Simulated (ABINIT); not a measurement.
# Quasiparticle gap of WS2 (Tungstenite) in ABINIT, part 3 of 3

Wanted: ground state, empty states, screening and self-energy for WS2 (Tungstenite).

ABINIT 10.8.3; LDA and many-body steps on it, plane waves. Known limits of the many-body steps: not at the basis limit; no spin-orbit coupling.

So far. Step 4 (Empty states on the mesh, 4×4×4 mesh, 47 bands): On this mesh the gap is 1.296 eV. The earlier step found 1.096 eV, so this mesh misses an edge. Step 5 (Screening, 4×4×4 mesh, 43 bands, screening to 87.1 eV): Local fields lower ε∞ by 12 %.

### 6. Self-energy, 4×4×4 mesh, 43 bands, screening to 87.1 eV

The self-energy is evaluated for the states that the input lists, and the levels follow from it, in one-shot runs by the linearised quasiparticle equation.

This step: G0W0 on LDA, plane waves, norm-conserving pseudopotentials.

run.abi reads:

```
acell 3*1.0 Angstrom
rprim 
  1.579000000014 0.911636075086 6.163333333296
  -1.579000000014 0.911636075086 6.163333333296
  0.000000000000 -1.823272150090 6.163333333308
ntypat 2
znucl 74 16
natom 3
typat 1 2 2
xred 
  0.000000000000 0.000000000000 0.000000000000
  0.249700000000 0.249700000000 0.249700000000
  0.419000000000 0.419000000000 0.419000000000
pp_dirpath "pseudos"
pseudos "W.upf, S.upf"
ecut 29
ngkpt 4 4 4
nshiftk 1
shiftk 0 0 0
kptopt 1
chksymbreak 0
istwfk *1
occopt 1
irdwfk 1
optdriver 4
nband 43
gwcalctyp 0
ecutsigx 29
symsigma 1
nkptgw 3
kptgw 
  0.5000000000 0.5000000000 0.5000000000
  0.2500000000 0.0000000000 0.0000000000
  0.0000000000 0.0000000000 0.0000000000
bdgw 
  11 15
  12 15
  12 15
ecuteps 3.2
irdscr 1
ppmodel 1
indata_prefix "in"
outdata_prefix "out"
tmpdata_prefix "tmp"
```

The run is started by

```bash
$ OMP_NUM_THREADS=1 mpirun -n 4 abinit run.abi > log
```

Numbers of over 12 decimals in the logs are rounded to 6 here.

The program printed:

```text
.Version 10.8.3 of ABINIT. v10.8.2 released Aug 2026.

 Symmetries : space group R3 m (#160); Bravais hR (rhombohedral)
[... echo of the input left out ...]
== DATASET  1 ==================================================================
-   mpi_nproc: 4, omp_nthreads: 1 (-1 if OMP is not activated)

--- !DatasetInfo
iteration_state: {dtset: 1, }
dimensions: {natom: 3, nkpt: 13, mband: 43, nsppol: 1, nspinor: 1, nspden: 1, mpw: 2699, }
cutoff_energies: {ecut:  29.0, pawecutdg:  -1.0, }
electrons: {nelect:   2.60000000E+01, charge:   0.00000000E+00, occopt:   1.00000000E+00, tsmear:   1.00000000E-02, }

 SIGMA: Calculation of the GW corrections

 Based on a program developped by R.W. Godby, V. Olevano, G. Onida, and L. Reining.
 Incorporated in ABINIT by V. Olevano, G.-M. Rignanese, and M. Torrent.
.Using double precision arithmetic ; gwpc =  8

[... cell and pseudopotentials left out ...]
--------------------------------------------------------------------------------

 ==== K-mesh for the wavefunctions ====
 Number of points in the irreducible wedge :    13
[... list of points left out ...]
 Together with  6 symmetry operations and time-reversal symmetry
 yields    64 points in the full Brillouin Zone.

 ==== Q-mesh for screening function ====
 Number of points in the irreducible wedge :    13
[... list of points left out ...]
 Together with  6 symmetry operations and time-reversal symmetry
 yields    64 points in the full Brillouin Zone.

 vcoul_init : cutoff-mode = AUXILIARY_FUNCTION
 q-points for optical limit:   1
     1)      0.000010    0.000020    0.000030
 setmesh: FFT mesh size selected  =    60x   60x   60
          total number of points  =       216000

 Number of electrons calculated from density =   26.0000; Expected =   26.0000
 average of density, n =  0.072378
 r_s =    1.4886
 omega_plasma =   25.9513 [eV]

 === KS Band Gaps ===
  >>>> For spin  1
   Minimum direct gap =   2.2809 [eV], located at k-point      :   0.5000  0.5000  0.5000
   Fundamental gap    =   1.2960 [eV], Top of valence bands at :   0.5000  0.5000  0.5000
                                       Bottom of conduction at :   0.2500  0.0000  0.0000
 SIGMA fundamental parameters:
 PLASMON POLE MODEL  1
 number of plane-waves for SigmaX                 2699
 number of plane-waves for SigmaC and W             99
 number of plane-waves for wavefunctions          2699
 number of bands                                    43
 number of independent spin polarizations            1
 number of spinorial components                      1
 number of k-points in IBZ                          13
 number of q-points in IBZ                          13
 number of symmetry operations                       6
 number of k-points in BZ                           64
 number of q-points in BZ                           64
 number of frequencies for dSigma/dE                 9
 frequency step for dSigma/dE [eV]                0.25
 number of omega for Sigma on real axis              0
 max omega for Sigma on real axis  [eV]           0.00
 zcut for avoiding poles [eV]                     0.10

 EPSILON^-1 parameters (SCR file):
 dimension of the eps^-1 matrix on file             99
 dimension of the eps^-1 matrix used                99
 number of plane-waves for wavefunctions          2699
 number of bands                                    43
 number of q-points in IBZ                          13
 number of frequencies                               2
 number of real frequencies                          1
 number of imag frequencies                          1

 matrix elements of self-energy operator (all in [eV])

 Perturbative Calculation

--- !SelfEnergy_ee
iteration_state: {dtset: 1, }
kpoint     : [   0.500,    0.500,    0.500, ]
spin       : 1
KS_gap     :    2.281
QP_gap     :    2.850
Delta_QP_KS:    0.569
data: !SigmaeeData |
     Band     E0 <VxcDFT>   SigX SigC(E0)      Z dSigC/dE  Sig(E)    E-E0       E
       11   7.055 -15.514 -17.620   2.496   0.789  -0.267 -15.206   0.308   7.363
       12   7.055 -15.514 -17.620   2.496   0.789  -0.267 -15.206   0.308   7.363
       13   9.318 -15.611 -16.370   1.422   0.792  -0.263 -15.086   0.525   9.843
       14  11.599 -15.140 -10.508  -3.251   0.792  -0.262 -14.046   1.094  12.693
       15  11.599 -15.140 -10.508  -3.251   0.792  -0.262 -14.046   1.094  12.693

--- !SelfEnergy_ee
iteration_state: {dtset: 1, }
kpoint     : [   0.250,    0.000,    0.000, ]
spin       : 1
KS_gap     :    2.911
QP_gap     :    3.619
Delta_QP_KS:    0.708
data: !SigmaeeData |
     Band     E0 <VxcDFT>   SigX SigC(E0)      Z dSigC/dE  Sig(E)    E-E0       E
       12   7.406 -13.781 -16.480   2.640   0.787  -0.270 -13.828  -0.047   7.359
       13   7.703 -14.735 -16.447   2.159   0.790  -0.266 -14.381   0.353   8.056
       14  10.614 -14.540 -10.195  -3.018   0.799  -0.251 -13.478   1.061  11.676
       15  11.311 -15.701 -11.082  -3.142   0.791  -0.264 -14.533   1.168  12.479

--- !SelfEnergy_ee
iteration_state: {dtset: 1, }
kpoint     : [   0.000,    0.000,    0.000, ]
spin       : 1
KS_gap     :    3.409
QP_gap     :    4.160
Delta_QP_KS:    0.751
data: !SigmaeeData |
     Band     E0 <VxcDFT>   SigX SigC(E0)      Z dSigC/dE  Sig(E)    E-E0       E
       12   7.773 -13.759 -16.448   2.585   0.789  -0.268 -13.841  -0.082   7.691
       13   8.075 -14.403 -15.808   1.855   0.793  -0.260 -14.046   0.357   8.432
       14  11.483 -15.059 -10.435  -3.229   0.794  -0.259 -13.952   1.108  12.591
       15  11.483 -15.059 -10.435  -3.229   0.794  -0.259 -13.952   1.108  12.591

== END DATASET(S) ==============================================================
================================================================================

 -outvars: echo values of variables after computation  --------
           etotal      0.0000000000E+00
            nband          43
             nkpt          13
          spgroup         160
 [... the other variables as echoed above ...]

 Calculation completed.
```

Wall time 37 s (4 MPI ranks of Intel Xeon at 2.80GHz (Skylake/Cascade Lake), shared host); peak memory 1.4 GiB; 2.2 min of CPU time.

This step gave:

| Item | Value |
| --- | --- |
| G0W0 gap on the points computed | 1.833 eV |
| starting gap on the mesh | 1.296 eV |
| k of the valence top | 0.5, 0.5, 0.5 |
| k of the conduction bottom | 0.25, 0, 0 |
| Z at the valence top | 0.792 |
| Z at the conduction bottom | 0.799 |
| least direct G0W0 gap on the computed points | 2.850 eV |

The gap on the mesh goes from 1.30 eV to 1.83 eV, a correction of +0.54 eV. The start differs from the 1.10 eV found before because the two sample other k points.

Limits: finite bands, cutoff and mesh; no spin-orbit coupling. v1 is the top filled band, c1 the lowest empty one. Levels before and after the correction, in eV, zero at the valence-band top of each column:

```csv
,conduction bottom,valence top
Kohn-Sham,1.30,0.00
G0W0,1.83,0.00
```

```csv
,level,energy (eV)
Kohn-Sham,(0.5 0.5 0.5) v3-v2,-2.264
Kohn-Sham,(0.5 0.5 0.5) v1,0.000
Kohn-Sham,(0.5 0.5 0.5) c1-c2,2.281
Kohn-Sham,(0.25 0 0) v2,-1.913
Kohn-Sham,(0.25 0 0) v1,-1.616
Kohn-Sham,(0.25 0 0) c1,1.296
Kohn-Sham,(0.25 0 0) c2,1.993
G0W0,(0.5 0.5 0.5) v3-v2,-2.480
G0W0,(0.5 0.5 0.5) v1,0.000
G0W0,(0.5 0.5 0.5) c1-c2,2.850
G0W0,(0.25 0 0) v2,-2.484
G0W0,(0.25 0 0) v1,-1.787
G0W0,(0.25 0 0) c1,1.833
G0W0,(0.25 0 0) c2,2.636
```

### 7. Where the time went

Times are wall times on 4 MPI ranks of Intel Xeon at 2.80GHz (Skylake/Cascade Lake), shared host, good to a factor of about two.

```csv
step,time,share,memory (GiB)
ground state,3.7 min,35 %,0.51
bands along the symmetry lines,91 s,15 %,0.37
empty states on the mesh,69 s,11 %,0.35
screening,3.4 min,33 %,1.5
self-energy,37 s,6 %,1.4
```

### 8. What came out

| Item | Value |
| --- | --- |
| LDA gap | 0.94 eV, indirect |
| G0W0 gap on the mesh | 1.83 eV |
| G0W0 gap over the zone (rigid shift) | 1.48 eV |
| GW settings | 4×4×4 mesh, 43 bands, screening to 87.1 eV, Godby-Needs plasmon pole |
| known limits | not at the basis limit; no spin-orbit coupling |

In words: G0W0 moves the gap on the mesh from 1.30 eV to 1.83 eV (+0.54 eV), with Z of 0.79 and 0.80 at the edges. The mesh misses the band edges by 0.35 eV in all; a rigid shift gives 1.48 eV for the zone. Local fields lower the RPA ε∞ on this mesh from 11.97 to 10.51. Only 3 of the mesh's irreducible points were corrected, so a valley elsewhere could overtake. Bands and cutoff are finite, so the gap is not at the basis limit. The miss can reach some tenths of an eV and take either sign; the mesh is an error of its own. In the G0W0 run levels were corrected at 3 k points alone, so a gap called «on the mesh» is the least over those, and an edge elsewhere would be missed. A denser mesh or path gives a starting gap of 0.94 eV: the GW mesh misses a band edge, so its gaps are not the fundamental one. The many-body steps are scalar-relativistic: spin-orbit coupling is not in them.

[Paths, hosts, dates, memory and timing lines, banners, echoed tables and standing remarks are left out of the program output.]

[Logs are printed without paths, hosts, clocks, repeated set-up lines and the standing remarks that a program may print on its own settings, such as how far it seeks lower states.]

[Runs of the session that timed out or met a known fault of the program may be left out.]

[Hosts, paths, dates, database ids (printed as entryN), source tags and the programs' standing remarks are cut or masked in the printed files.]

[G0W0 gaps are taken among the corrected bands and points alone; a level outside them can change the order at an edge.]

[Where the unnamed code stands beside ABINIT at settings called matched, ABINIT's density can come from a denser mesh and the files from another edition; pairs whose starting gaps differed by over 0.03 eV were left out, so agreement reads better than it is.]
